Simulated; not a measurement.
# Angle-resolved view of the (111) face of bcc Li (12-atom slab)

Aim: the bands that angle-resolved photoemission would see on the (111) face of bcc Li (12-atom slab), and the vacuum level.

Main program and level: unnamed code; DFT, LDA, plane-wave PAW, default files, scalar-relativistic.

Report form: the programs' logs are mostly left out.

**1. The structure**

It takes space group Im-3m (No. 229, cubic). Conventional cell: a = 3.509 Å, b = 3.509 Å, c = 3.509 Å, α = 90.00°, β = 90.00°, γ = 90.00°. Li has 8 Li at 3.04 Å nearest.

As a file:

```cif
data_structure
_symmetry_space_group_name_H-M 'P 1'
_symmetry_Int_Tables_number 1
_cell_length_a 3.0391
_cell_length_b 3.0391
_cell_length_c 3.0391
_cell_angle_alpha 109.471
_cell_angle_beta 109.471
_cell_angle_gamma 109.471
_cell_volume 21.61
loop_
_atom_site_label
_atom_site_type_symbol
_atom_site_fract_x
_atom_site_fract_y
_atom_site_fract_z
_atom_site_occupancy
Li1 Li 0.00000 0.00000 0.00000 1
```

**2. The crystal that the slab is cut from**

The crystal itself, as given and without relaxation, is the reference for what the surface changes.

Input file input.yaml:

```yaml
crystal:
  lattice:
    - [-1.75465, 1.75465, 1.75465]
    - [1.75465, -1.75465, 1.75465]
    - [1.75465, 1.75465, -1.75465]
  atoms:
    - { symbol: Li, position: [0.0, 0.0, 0.0] }
kpoints:
  mp_grid: { grid: [16, 16, 16] }
scf:
  occupations: { method: fermi_dirac, width: 0.05 }
  n_extra_bands: 12
hamiltonian:
  xc: lda
  pseudopotentials: { kind: paw }
output:
  forces: true
  stress: true
  efg: { contact_densities: true }
  dos:
    projected: true
    de: 0.05
    e_range: [-30, 12]
    nscf_kmesh: { grid: [22, 22, 22] }
```

Command:

```console
$ dft run input.yaml --threads 2 --pin off --max-ram 4096MiB --backend cpu --events-out ev --progress --plain --runs-dir out
```

Wall time 2.1 s (2 threads of Arm Neoverse V2, shared host); peak memory 0.29 GiB.

This step gave:

```yaml
free_energy: -201.6284 eV
energy_at_zero_smearing: -201.6262 eV
smearing_term_ts: 0.004399 eV
fermi_energy: 0.7074 eV
symmetry_operations: 48
pressure: -1.551 GPa
zero_of_energy: Fermi level
share_of_occupied_states_in_no_projected_shell: 0.0905 of the occupied states in the window
dos_at_the_fermi_level: 0.4945 states/eV/cell
```

This run's widths, added to any smearing of the DOS itself: Gaussian 0.45 eV, Lorentzian 0.1 eV plus 0.05 an eV of depth. The intensity by binding energy, zero at the Fermi level; values in % of the maximum within 13 eV:

| binding energy (eV) | 21.2 eV | 40.8 eV | 1486.7 eV = 9251.7 eV |
| --- | --- | --- | --- |
| -1.38 | 1.14 | 1.14 | 1.14 |
| -1.18 | 1.40 | 1.40 | 1.40 |
| -1.07 | 1.57 | 1.57 | 1.57 |
| -0.88 | 2.05 | 2.05 | 2.05 |
| -0.68 | 2.94 | 2.93 | 2.93 |
| -0.47 | 5.51 | 5.48 | 5.43 |
| -0.38 | 8.90 | 8.81 | 8.72 |
| -0.17 | 26.1 | 25.8 | 25.5 |
| 0.03 | 58.6 | 57.9 | 57.3 |
| 0.12 | 74.9 | 74.2 | 73.5 |
| 0.33 | 94.9 | 94.4 | 93.9 |
| 0.53 | 99.9 | 99.8 | 99.7 |
| 0.62 | 99.8 | 99.9 | 100.0 |
| 0.82 | 98.1 | 98.5 | 98.8 |
| 1.02 | 95.3 | 95.9 | 96.4 |
| 1.23 | 91.9 | 92.6 | 93.2 |
| 1.32 | 90.0 | 90.7 | 91.4 |
| 1.52 | 85.8 | 86.7 | 87.4 |
| 1.73 | 81.3 | 82.1 | 82.9 |
| 1.82 | 78.8 | 79.7 | 80.5 |
| 2.02 | 73.6 | 74.5 | 75.3 |
| 2.23 | 68.0 | 68.8 | 69.5 |
| 2.33 | 64.9 | 65.7 | 66.4 |
| 2.52 | 58.3 | 59.0 | 59.7 |
| 2.73 | 50.8 | 51.4 | 52.0 |
| 2.92 | 42.1 | 42.6 | 43.1 |
| 3.02 | 37.1 | 37.6 | 38.0 |
| 3.23 | 26.1 | 26.4 | 26.7 |
| 3.42 | 15.3 | 15.5 | 15.7 |
| 3.52 | 11.0 | 11.1 | 11.2 |
| 3.73 | 5.52 | 5.58 | 5.65 |
| 3.92 | 3.17 | 3.21 | 3.24 |
| 4.03 | 2.57 | 2.60 | 2.63 |
| 4.22 | 1.86 | 1.88 | 1.90 |
| 4.42 | 1.45 | 1.46 | 1.48 |
| 4.62 | 1.17 | 1.18 | 1.20 |
| 4.72 | 1.07 | 1.08 | 1.09 |
| 4.92 | 0.897 | 0.906 | 0.915 |

Recipe: projected DOS times atomic cross section and asymmetry factor (linear light, 54.7° from the polarisation), occupied states only, Fermi edge at 300 K, a Lorentzian width of 0.1 eV growing by 0.05 eV per eV of binding energy, and a resolution of 0.45 eV. Curves are cut 10 eV under the photon energy, above any shell that the free atom's threshold puts out of reach, or at the lower edge of the window: 5 eV at 21.2 eV, 5 eV at 40.8 eV, 5 eV at 1486.7 eV and 5 eV at 9251.7 eV. Matrix elements of the solid and inelastic losses aren't modelled, nor non-dipole terms, which matter above 3 keV.

How the area divides among the shells (%):

| shell | 21.2 eV | 40.8 eV | 1486.7 eV | 9251.7 eV |
| --- | --- | --- | --- | --- |
| Li 2s | 98.4 | 99.2 | 100.0 | 100.0 |
| Li 2p* | 1.6 | 0.8 | 0.0 | 0.0 |

Cross sections used, in Mb an electron:

| shell | 21.2 eV | 40.8 eV | 1486.7 eV | 9251.7 eV |
| --- | --- | --- | --- | --- |
| Li 2s | 0.47 | 0.14 | 1.1e-5 | 2.9e-8 |
| Li 2p* | 0.075 | 0.011 | 3.3e-8 | 1.3e-11 |

At the Fermi level the DOS is 0.49 states/eV a cell.

**3. Relaxing the atoms**

System of this step: Li. The cell holds 12 atoms: 12 Li. Its edges and angles: a = 4.963 Å, b = 4.963 Å, c = 24.144 Å, α = 90.0°, β = 90.0°, γ = 60.0°. It derives from Li. How the cell was made: stoichiometric; both faces alike. Regions: L1, 1 atom (1 Li); L2, 1 atom (1 Li); L3, 1 atom (1 Li); mid, 4 atoms (4 Li); rest, 5 atoms (5 Li). Vacuum lies along c.

Levels and vacuum steps follow bond lengths, so the atoms are relaxed first. 4 atoms are held to stand for the bulk.

Input file input.yaml:

```yaml
crystal:
  lattice:
    - [4.9628996544, 0.0, 0.0]
    - [2.4814498272, 4.2979971772, 0.0]
    - [0.0, 0.0, 24.1435241482]
  atoms:
    - { symbol: Li, position: [0.0, 0.0, 0.730776669] }
    - { symbol: Li, position: [0.333333333, 0.333333333, 0.688817274] }
    - { symbol: Li, position: [0.666666667, 0.666666667, 0.64685788] }
    - { symbol: Li, position: [0.0, 0.0, 0.604898486] }
    - { symbol: Li, position: [0.333333333, 0.333333333, 0.562939091] }
    - { symbol: Li, position: [0.666666667, 0.666666667, 0.520979697] }
    - { symbol: Li, position: [0.0, 0.0, 0.479020303] }
    - { symbol: Li, position: [0.333333333, 0.333333333, 0.437060909] }
    - { symbol: Li, position: [0.666666667, 0.666666667, 0.395101514] }
    - { symbol: Li, position: [0.0, 0.0, 0.35314212] }
    - { symbol: Li, position: [0.333333333, 0.333333333, 0.311182726] }
    - { symbol: Li, position: [0.666666667, 0.666666667, 0.269223331] }
kpoints:
  mp_grid: { grid: [6, 6, 1] }
scf:
  occupations: { method: fermi_dirac, width: 0.05 }
  n_extra_bands: 11
hamiltonian:
  xc: lda
  pseudopotentials: { kind: paw }
output:
  forces: true
  write_potential: true
  volumetric_format: []
relax:
  f_tol: 0.03
  max_steps: 45
  constraints: [{ sites: [4, 5, 6, 7] }]
```

Wall time 8.9 s (2 threads); peak memory 0.59 GiB; 17 s of CPU time.

Relaxation path:

| step | energy less that of the first step (eV) | largest force component (eV/Å) |
| --- | --- | --- |
| 1 | 0.0000 | 0.2168 |
| 2 | -0.0719 | 0.0605 |
| 3 | -0.0814 | 0.0145 |

Forces are held to the 12 operations that the run works with; a distortion that breaks them can't arise in this run.

The atoms that moved most (Å):

| atom | dx | dy | dz | length |
| --- | --- | --- | --- | --- |
| Li2 | 0.000 | 0.000 | -0.281 | 0.281 |
| Li11 | 0.000 | 0.000 | 0.281 | 0.281 |
| Li12 | 0.000 | 0.000 | 0.205 | 0.205 |
| Li1 | 0.000 | 0.000 | -0.205 | 0.205 |
| Li9 | 0.000 | 0.000 | 0.033 | 0.033 |
| Li4 | 0.000 | 0.000 | -0.033 | 0.033 |
| Li3 | 0.000 | 0.000 | 0.012 | 0.012 |
| Li10 | 0.000 | 0.000 | -0.012 | 0.012 |

Numbers from this step:

* free energy: -2418.0114 eV
* energy at zero smearing: -2417.9769 eV
* smearing term TS: 0.06902 eV
* Fermi energy: -1.033 eV
* symmetry operations: 12
* work function, upper face: 3.021 eV
* work function, lower face: 3.021 eV

The relaxation ends 6.8 meV an atom lower, with a largest force component of 0.014 eV/Å on the free atoms.

(Continued in part 2 of 3.)

[Logs are printed without paths, hosts, clocks, repeated set-up lines and the standing remarks that a program may print on its own settings, such as how far it seeks lower states.]

[Hosts, paths, dates, database ids (printed as entryN), source tags and the programs' standing remarks are cut or masked in the printed files.]

[Maps of the electrostatic potential energy from the program leave out the sawtooth potential of an applied field or a dipole correction, so their vacuum need not be flat; work functions include it.]
